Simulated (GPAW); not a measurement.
# Bands by layer and vacuum level of bilayer P, part 3 of 3

How far below the vacuum do the levels of bilayer P lie, and where along the normal do they sit?

GPAW 26.7.0; DFT, PBEsol, PAW datasets of GPAW, plane waves, scalar-relativistic.

So far, gap on the k-mesh (eV): step 2 (relaxation) 0.201.

## 3. Bands by layer (continued)

Peaks of A(k,E) at the labelled points: for each region the eleven nearest the zero at most, each over 6 % of that point's highest, and the highest may be left out; weight and spread sum the levels within three half widths or 0.3 eV, so near peaks share levels. Peaks of the spectral function, the first 40 of 71 rows:

| point | weight on | E (eV) | A (1/eV) | weight near the peak | rms spread of levels (eV) |
| --- | --- | --- | --- | --- | --- |
| X | total | -4.18 | 12.7 | 2 | 0 |
| X | total | -3.06 | 36.02 | 6 | 0.012 |
| X | total | -1.46 | 13.07 | 4 | 0.112 |
| X | total | -1.24 | 13.24 | 4 | 0.112 |
| X | total | 1.52 | 24.08 | 4 | 0.011 |
| X | top | -4.18 | 3.89 | 0.613 | 0 |
| X | top | -3.06 | 11.97 | 1.991 | 0.012 |
| X | top | -1.46 | 4.891 | 1.425 | 0.112 |
| X | top | -1.24 | 4.47 | 1.425 | 0.112 |
| X | top | 1.52 | 7.209 | 1.215 | 0.011 |
| X | middle | -4.18 | 4.914 | 0.775 | 0 |
| X | middle | -3.06 | 12.07 | 2.018 | 0.011 |
| X | middle | -1.46 | 3.284 | 1.15 | 0.111 |
| X | middle | -1.24 | 4.297 | 1.15 | 0.111 |
| X | middle | 1.52 | 9.66 | 1.57 | 0.01 |
| Γ | total | -2.62 | 6.572 | 2 | 0.145 |
| Γ | total | -2.34 | 7.465 | 4 | 0.197 |
| Γ | total | -2.16 | 9.965 | 3 | 0.092 |
| Γ | total | -0.84 | 6.448 | 1 | 0 |
| Γ | total | 0 | 6.852 | 2 | 0.1 |
| Γ | total | 0.2 | 6.887 | 2 | 0.1 |
| Γ | total | 0.82 | 12.49 | 3 | 0.112 |
| Γ | total | 1.04 | 6.805 | 3 | 0.112 |
| Γ | top | -2.62 | 2.114 | 0.63 | 0.145 |
| Γ | top | -2.34 | 2.278 | 1.192 | 0.199 |
| Γ | top | -2.16 | 2.833 | 0.87 | 0.092 |
| Γ | top | -0.84 | 2.131 | 0.331 | 0 |
| Γ | top | 0 | 2.17 | 0.642 | 0.1 |
| Γ | top | 0.2 | 2.239 | 0.642 | 0.1 |
| Γ | top | 0.82 | 3.881 | 0.987 | 0.115 |
| Γ | top | 1.04 | 2.453 | 0.987 | 0.115 |
| Γ | middle | -2.62 | 2.344 | 0.739 | 0.145 |
| Γ | middle | -2.34 | 2.909 | 1.615 | 0.192 |
| Γ | middle | -2.14 | 4.327 | 1.261 | 0.091 |
| Γ | middle | -0.84 | 2.186 | 0.339 | 0 |
| Γ | middle | 0 | 2.511 | 0.716 | 0.1 |
| Γ | middle | 0.2 | 2.405 | 0.716 | 0.1 |
| Γ | middle | 0.82 | 4.725 | 1.026 | 0.104 |
| Γ | middle | 1.04 | 1.899 | 1.026 | 0.104 |
| Y | total | -5.26 | 14.7 | 4 | 0.057 |

The planar mean, electrostatic potential oscillates, so the rows of the table below give means over windows of 1 Å about each position, cut where the curve ends. Its maxima inside the range that stand out by 2 % of the span (Å: eV): 8.6: -0.691, 11.2: 3.49, 13.8: -0.691. Its minima: 7.5: -20.6, 9.6: -20.8, 12.7: -20.8, 14.9: -20.6.

From the valence-band maximum. Table of planar mean, electrostatic potential by z; means over each step:

z (Å), planar mean, electrostatic potential (eV) and a bar from the least value:
```
        0        4.5 ##############################
        1        4.5 ##############################
        2        4.5 ##############################
        3        4.5 ##############################
        4        4.5 ##############################
        5        4.5 ##############################
        6        3.6 ############################
        7       -8.8 ##########
        8       -9.7 ########
        9       -7.1 ############
       10      -11.6 #####
       11        2.7 ###########################
       12       -3.7 #################
       13      -13.8 ##
       14       -3.6 #################
       15      -14.9 
       16        1.6 #########################
       17        4.4 ##############################
       18        4.5 ##############################
       19        4.5 ##############################
       20        4.5 ##############################
       21        4.5 ##############################
       22        4.5 ##############################
```

The DOS has structure finer than the step of the table below, so its rows give means over 0.5 eV, whole bins alone (the curve runs from -16.9 to 2.15 eV). Peaks (eV: height): -5.55: 5.99, -3.85: 7.90, -3.05: 5.15, -2.25: 6.10, -1.75: 7.18, 1.55: 6.54, 2.05: 9.19.

DOS against E, zero at the valence-band maximum; means over each step:

```csv
E (eV),DOS (states/eV/cell)
-16.5,0
-16.0,0.0252
-15.5,1.21
-15.0,1.73
-14.5,1.40
-14.0,1.81
-13.5,2.35
-13.0,2.90
-12.5,2.89
-12.0,1.04
-11.5,0.793
-11.0,0.700
-10.5,1.01
-10.0,3.42
-9.5,3.42
-9.0,1.90
-8.5,1.28
-8.0,1.49
-7.5,0.155
-7.0,1.65
-6.5,2.53
-6.0,3.33
-5.5,5.17
-5.0,3.92
-4.5,3.47
-4.0,5.17
-3.5,4.51
-3.0,3.95
-2.5,3.77
-2.0,5.09
-1.5,4.80
-1.0,2.41
-0.5,0.499
0.0,0.306
0.5,1.35
1.0,4.03
1.5,4.70
```

Electrostatic potential energy averaged over the atom's compensation charge by atom:

| atom | electrostatic potential energy averaged over the atom's compensation charge (eV) |
| --- | --- |
| P1 | -115 |
| P2 | -115 |
| P3 | -115 |
| P4 | -115 |
| P5 | -115 |
| P6 | -115 |
| P7 | -115 |
| P8 | -115 |

States with weight above 0.08 nearest the zero at X of the zone, within the window kept, -7.7 to 1.5 eV (levels that the program groups as degenerate share a row):

```csv
E (eV),"weight, total","weight, top","weight, middle"
-4.17,2.00,0.61,0.78
-3.07,2.00,0.73,0.54
-3.05,2.00,0.68,0.64
-3.04,2.00,0.58,0.85
-1.47,2.00,0.75,0.49
-1.25,2.00,0.67,0.66
1.51,2.00,0.43,1.15
```

States with weight above 0.08 nearest the zero at Γ of the zone, within the window kept, -7.7 to 1.5 eV (levels that the program groups as degenerate share a row):

```
E (eV)  weight, total  weight, top  weight, middle
 -2.63           1.00         0.32            0.35
 -2.34           1.00         0.31            0.39
 -2.18           1.00         0.29            0.42
 -2.12           1.00         0.27            0.46
 -0.84           1.00         0.33            0.34
  0.00           1.00         0.32            0.37
  0.20           1.00         0.33            0.35
  0.80           1.00         0.33            0.34
  0.82           1.00         0.29            0.42
  1.05           1.00         0.37            0.27
```

States with weight above 0.08 nearest the zero at Y of the zone, within the window kept, -7.7 to 1.5 eV (levels that the program groups as degenerate share a row):

| E (eV) | weight, total | weight, top | weight, middle |
| --- | --- | --- | --- |
| -5.26 | 2.00 | 0.74 | 0.52 |
| -5.14 | 2.00 | 0.69 | 0.62 |
| -3.22 | 2.00 | 0.51 | 0.98 |
| -3.17 | 2.00 | 0.70 | 0.60 |
| -2.69 | 2.00 | 0.79 | 0.42 |
| -2.33 | 2.00 | 0.57 | 0.85 |
| 0.79 | 2.00 | 0.72 | 0.57 |
| 0.80 | 2.00 | 0.55 | 0.91 |
| 1.29 | 2.00 | 0.51 | 0.98 |
| 1.38 | 2.00 | 0.76 | 0.47 |

States with weight above 0.08 nearest the zero at S of the zone, within the window kept, -7.7 to 1.5 eV (levels that the program groups as degenerate share a row):

| E (eV) | weight, total | weight, top | weight, middle |
| --- | --- | --- | --- |
| -5.67 | 4.00 | 1.20 | 1.61 |
| -5.26 | 4.00 | 1.36 | 1.27 |
| -1.88 | 4.00 | 1.22 | 1.56 |

The largest force component on a free atom is 0.027 eV/Å, so the atoms are at rest for these settings too.

## 4. Summary of results

| Property | Result |
| --- | --- |
| ionisation potential | 4.54 eV |
| electron affinity (Kohn–Sham) | 4.34 eV |

In words: The valence top of bilayer P lies 4.54 eV below the vacuum and the lowest empty level 4.34 eV. The gap on the path is direct at Γ. The in-plane lattice is the parent's, not this functional's own, and band edges are sensitive to such strain. The affinity uses the Kohn–Sham gap, which is too small, so the true affinity is lower and the true ionisation potential usually higher.

Measured cost of the runs behind these results (GPAW, PBEsol, P, 8 atoms, cutoff 420 eV), all on 4 MPI ranks of Intel Xeon Platinum 8488C (Sapphire Rapids), shared host:

| run | k-mesh | wall time |
| --- | --- | --- |
| relaxation | 6×6×1 | 25 s |
| SCF and bands | 6×8×1 | 58 s |

[Logs are printed without paths, hosts, clocks, repeated set-up lines and the standing remarks that a program may print on its own settings, such as how far it seeks lower states.]

[Hosts, paths, dates, database ids (printed as entryN), source tags and the programs' standing remarks are cut or masked in the printed files.]

[Maps of the electrostatic potential energy from the unnamed code leave out the sawtooth potential of an applied field or a dipole correction, so their vacuum need not be flat; work functions include it.]
